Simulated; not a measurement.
# Ge (Fd-3m, 2 atoms in the cell): zone-centre modes against carrier density, part 2 of 2

Aim: how far do free carriers move the optical modes of Ge (Fd-3m, 2 atoms in the cell)?

DFT LDA, scalar-relativistic, plane waves, PAW; PAW set soft_1.

So far, highest optical mode at the zone centre (no LO-TO term) (cm⁻¹): step 5 (zone-centre modes of the member: no carriers) 293. The relaxed cell has a = 5.621 Å (conventional setting).

### 6. Ground state of a member: 15 × 10²⁰ holes per cm³

The cell of the neutral crystal is kept with 15 × 10²⁰ holes per cm³, balanced by a uniform background. The bands are sampled on 30×30×30 points with Fermi-Dirac filling of 0.03 eV.

input.yaml

```yaml
crystal:
  lattice:
    - [0.0, 2.8107113432, 2.8107113432]
    - [2.8107113432, 0.0, 2.8107113432]
    - [2.8107113432, 2.8107113432, 0.0]
  atoms:
    - { symbol: Ge, position: [0.5, 0.5, 0.5] }
    - { symbol: Ge, position: [0.75, 0.75, 0.75] }
total_charge: 0.066615
kpoints:
  mp_grid: { grid: [30, 30, 30] }
hamiltonian:
  xc: lda
  pseudopotentials: { kind: paw, paw: { folder: soft_1 }, xc_functional: pbe }
scf:
  occupations: { method: fermi_dirac, width: 0.03 }
output:
  forces: true
  stress: true
  eigenvalues: true
```

Command:

```bash
$ dft run input.yaml --threads 4 --pin off --max-ram 16384MiB --backend cpu --events-out ev --progress --plain --runs-dir out
```

Numbers of over 12 decimals in the logs are rounded to 6 here.

What it wrote:

```text
[...]
Crystal: 2 atoms, lattice volume = 44.410 Å³
Basis set: ecut = 420 eV, 893 PW (Γ)
Bands: 18, of which v1, the nominal top of the filled ones, is band 14 counted from 1 (13 counted from 0)
Symmetry: 48 space group operations
[...]
k-points: 752 of 27000
[...]
--- Band table (eV; the first three rows and the last of 752) ---
  k-point 0: bands = [... 10 lower, -4.4806, 8.4593, 8.4750, 8.4750, 8.4750, 11.0300, 11.0300, 11.0300]
  k-point 1: bands = [... 10 lower, -4.4667, 7.8720, 8.4452, 8.4452, 8.9716, 11.0695, 11.0695, 11.0818]
  k-point 2: bands = [... 10 lower, -4.4253, 7.2316, 8.3618, 8.3618, 9.3185, 11.1803, 11.1803, 11.2659]
  k-point 751: bands = [... 10 lower, -0.4351, -0.4351, 4.4945, 4.4945, 12.5579, 12.5579, 13.4291, 13.4291]
[key lines of the parts left out:]
SCF converged after 8 iterations
Free energy (F): -8431.999038 eV
Fermi energy:    7.967919 eV
P = ⅓ Tr σ = 0.3116 GPa (3.116 kbar)
```

Wall time 6.9 s (4 threads of Arm Neoverse V2, shared host); peak memory 0.71 GiB.

The forces vanish by symmetry.

### 7. Zone-centre modes of the member: 15 × 10²⁰ holes per cm³

The zone-centre modes follow for 15 × 10²⁰ holes per cm³.

input.yaml, as its differences from that of step 6:

```diff
@@ -17,4 +17,4 @@
 output:
-  forces: true
-  stress: true
   eigenvalues: true
+phonons:
+  method: dfpt
```

What it wrote:

```text
[...]
Crystal: 2 atoms, lattice volume = 44.410 Å³
Basis set: ecut = 420 eV, 893 PW (Γ), exchange–correlation on 64×64×64 points (8 copies of the dense FFT grid, shifted against one another)
Bands: 18, of which v1, the nominal top of the filled ones, is band 14 counted from 1 (13 counted from 0)
Symmetry: 48 space group operations
k-points: 1992 of 27000 (irreducible under 8 space group operations, time reversal used)
[...]
k-point 1: bands = [... 10 lower, -4.4667, 7.8720, 8.4453, 8.4453, 8.9716, 11.0695, 11.0695, 11.0818]
  k-point 2: bands = [... 10 lower, -4.4254, 7.2316, 8.3618, 8.3618, 9.3185, 11.1803, 11.1803, 11.2659]
  k-point 1991: bands = [... 10 lower, -0.4351, -0.4351, 4.4945, 4.4945, 12.5579, 12.5579, 13.4292, 13.4292]
[...]
ASR residual: 2.245e-5 → 0.000e0 eV/Å²; symmetrization residual: 1.649e-12 eV/Å²
  ASR residual per site (eV/Å²): 2.24e-5 2.24e-5
  Γ frequencies (cm⁻¹): 0.00 0.00 0.00 270.43 270.43 270.43
[...]
[key lines of the parts left out:]
SCF converged after 10 iterations
Free energy (F): -8431.999039 eV
Fermi energy:    7.967934 eV
```

Elapsed: 76 s, on 4 threads; peak memory 4.5 GiB.

This step gave:

```yaml
sum_rule_residual_before_enforcement: 2.24e-5 eV/Å²
highest_optical_mode_at_the_zone_centre_no_lo_to_term: 270.4 cm⁻¹
lowest_optical_zone_centre_mode: 270.4 cm⁻¹
```

Patterns of degenerate modes are one choice out of their space. Modes at Γ:

```tsv
mode	frequency (cm⁻¹)	symmetry
1	0.0	acoustic
2	0.0	acoustic
3	0.0	acoustic
4	270.4	T2g
5	270.4	T2g
6	270.4	T2g
```

The optical mode lies at 270.4 cm⁻¹.

Between step 5 and this run (carriers -15 × 10²⁰ cm⁻³) the value for the highest optical mode at the zone centre (no LO-TO term) moves from 293 cm⁻¹ to 270 cm⁻¹ (-8 %).

### 8. A check on a coarser mesh: 2 × 10²⁰ holes per cm³

To see what the mesh is worth, the run for 2 × 10²⁰ holes per cm³ is repeated on 24×24×24 points.

input.yaml, as its differences from that of step 7:

```diff
@@ -8,5 +8,5 @@
     - { symbol: Ge, position: [0.75, 0.75, 0.75] }
-total_charge: 0.066615
+total_charge: 0.008882
 kpoints:
-  mp_grid: { grid: [30, 30, 30] }
+  mp_grid: { grid: [24, 24, 24] }
 hamiltonian:
```

What it wrote:

```text
[...]
Crystal: 2 atoms, lattice volume = 44.410 Å³
Basis set: ecut = 420 eV, 893 PW (Γ), exchange–correlation on 64×64×64 points (8 copies of the dense FFT grid, shifted against one another)
Bands: 18, of which v1, the nominal top of the filled ones, is band 14 counted from 1 (13 counted from 0)
Symmetry: 48 space group operations
k-points: 1063 of 13824 (irreducible under 8 space group operations, time reversal used)
[...]
k-point 1: bands = [... 10 lower, -4.4548, 7.7262, 8.4377, 8.4377, 9.0869, 11.0848, 11.0848, 11.1073]
  k-point 2: bands = [... 10 lower, -4.3901, 6.9132, 8.3127, 8.3127, 9.4256, 11.2510, 11.2510, 11.4161]
  k-point 1062: bands = [... 10 lower, -0.4243, -0.4243, 4.4793, 4.4793, 12.8048, 12.8048, 13.1515, 13.1515]
[...]
ASR residual: 1.933e-5 → 0.000e0 eV/Å²; symmetrization residual: 1.924e-12 eV/Å²
  ASR residual per site (eV/Å²): 1.93e-5 1.93e-5
  Γ frequencies (cm⁻¹): 0.00 0.00 0.00 283.63 283.63 283.63
[...]
[key lines of the parts left out:]
SCF converged after 10 iterations
Free energy (F): -8431.529835 eV
Fermi energy:    8.342510 eV
```

Wall time 41 s (4 threads); peak memory 2.6 GiB.

Numbers from this step:

* sum-rule residual before enforcement: 1.93e-5 eV/Å²
* highest optical mode at the zone centre (no LO-TO term): 283.6 cm⁻¹
* lowest optical zone-centre mode: 283.6 cm⁻¹

The highest mode comes at 283.6 cm⁻¹, against 283.3 cm⁻¹ on 30×30×30 points.

### 9. A check on a coarser mesh: 10 × 10²⁰ holes per cm³

To see what the mesh is worth, the run for 10 × 10²⁰ holes per cm³ is repeated on 24×24×24 points.

input.yaml, as its differences from that of step 8:

```diff
@@ -8,3 +8,3 @@
     - { symbol: Ge, position: [0.75, 0.75, 0.75] }
-total_charge: 0.008882
+total_charge: 0.04441
 kpoints:
```

What it wrote:

```text
[...]
Crystal: 2 atoms, lattice volume = 44.410 Å³
Basis set: ecut = 420 eV, 893 PW (Γ), exchange–correlation on 64×64×64 points (8 copies of the dense FFT grid, shifted against one another)
Bands: 18, of which v1, the nominal top of the filled ones, is band 14 counted from 1 (13 counted from 0)
Symmetry: 48 space group operations
k-points: 1063 of 13824 (irreducible under 8 space group operations, time reversal used)
[...]
k-point 1: bands = [... 10 lower, -4.4575, 7.7191, 8.4321, 8.4321, 9.0798, 11.0886, 11.0886, 11.1110]
  k-point 2: bands = [... 10 lower, -4.3929, 6.9068, 8.3076, 8.3076, 9.4208, 11.2544, 11.2544, 11.4183]
  k-point 1062: bands = [... 10 lower, -0.4304, -0.4304, 4.4840, 4.4840, 12.8069, 12.8069, 13.1624, 13.1624]
[...]
ASR residual: 2.952e-5 → 0.000e0 eV/Å²; symmetrization residual: 1.961e-12 eV/Å²
  ASR residual per site (eV/Å²): 2.95e-5 2.95e-5
  Γ frequencies (cm⁻¹): 0.00 0.00 0.00 274.16 274.16 274.16
[...]
[key lines of the parts left out:]
SCF converged after 10 iterations
Free energy (F): -8431.820937 eV
Fermi energy:    8.081521 eV
```

The job ended after 41 s (4 threads; peak memory 2.6 GiB).

This step gave:

| Item | Value |
| --- | --- |
| sum-rule residual before enforcement | 2.95e-5 eV/Å² |
| highest optical mode at the zone centre (no LO-TO term) | 274.2 cm⁻¹ |
| lowest optical zone-centre mode | 274.2 cm⁻¹ |

The highest mode comes at 274.2 cm⁻¹, against 275.2 cm⁻¹ on 30×30×30 points.

### 10. The series together

The members are set side by side, also those not shown above.

Electrons count positive and holes negative; without the LO-TO term; modes are tracked from the neutral crystal by their patterns, and those within 0.3 cm⁻¹ of each other stand once; the cell of the neutral crystal is kept and the atoms are relaxed where symmetry leaves them free; all runs use 30×30×30 k points and Fermi-Dirac smearing of 0.03 eV. Optical modes along the series:

```tsv
carriers (10²⁰ cm⁻³)	mode 4 T2g (cm⁻¹)
-15	270.4
-10	275.2
-6	277.5
-4	279.3
-2	283.3
-1	286.2
0	292.8
```

### 11. Results

```
members                          : 7
mode                             : mode 4 T2g
its frequency without carriers   : 292.82 cm⁻¹
its frequency at -15 × 10²⁰ cm⁻³ : 270.43 cm⁻¹
```

In words: At 15 × 10²⁰ holes per cm³ the optical mode has moved by -22.39 cm⁻¹ from 292.82 cm⁻¹. At 2 and 10 × 10²⁰ cm⁻³ the coarser mesh moves the optical modes by up to 1.09 cm⁻¹, a measure of the error left by the mesh there. The response is adiabatic: the carriers follow the ions at once. Where they cannot, as for a zone-centre mode faster than their scattering, measured shifts differ, and line shapes are not given here. A static distortion lets holes move between the bands that it splits, which a fast mode allows only in part, so this softening can be well above the one seen in Raman spectra. The background stands for dopants without their size, scattering or local bonds, and the cell is that of the neutral crystal, although carriers also change the volume at rest, which would shift the modes as well. Spin-orbit coupling, which splits the valence bands that hold the holes, is left out. With no gap at this level, the filling puts some electrons and holes into the neutral crystal too. These are harmonic frequencies of a static lattice, with warm electrons: anharmonic shifts, linewidths and thermal expansion are left out. The PAW files were made for PBE; the program adapts parts of them to the functional of the run, but their partial waves stay those of PBE, an approximation that was not tested in this session. Only the zone centre was solved, so an instability at another wavevector cannot show here.

[Logs are printed without paths, hosts, clocks, repeated set-up lines and the standing remarks that a program may print on its own settings, such as how far it seeks lower states.]

[Hosts, paths, dates, database ids (printed as entryN), source tags and the programs' standing remarks are cut or masked in the printed files.]
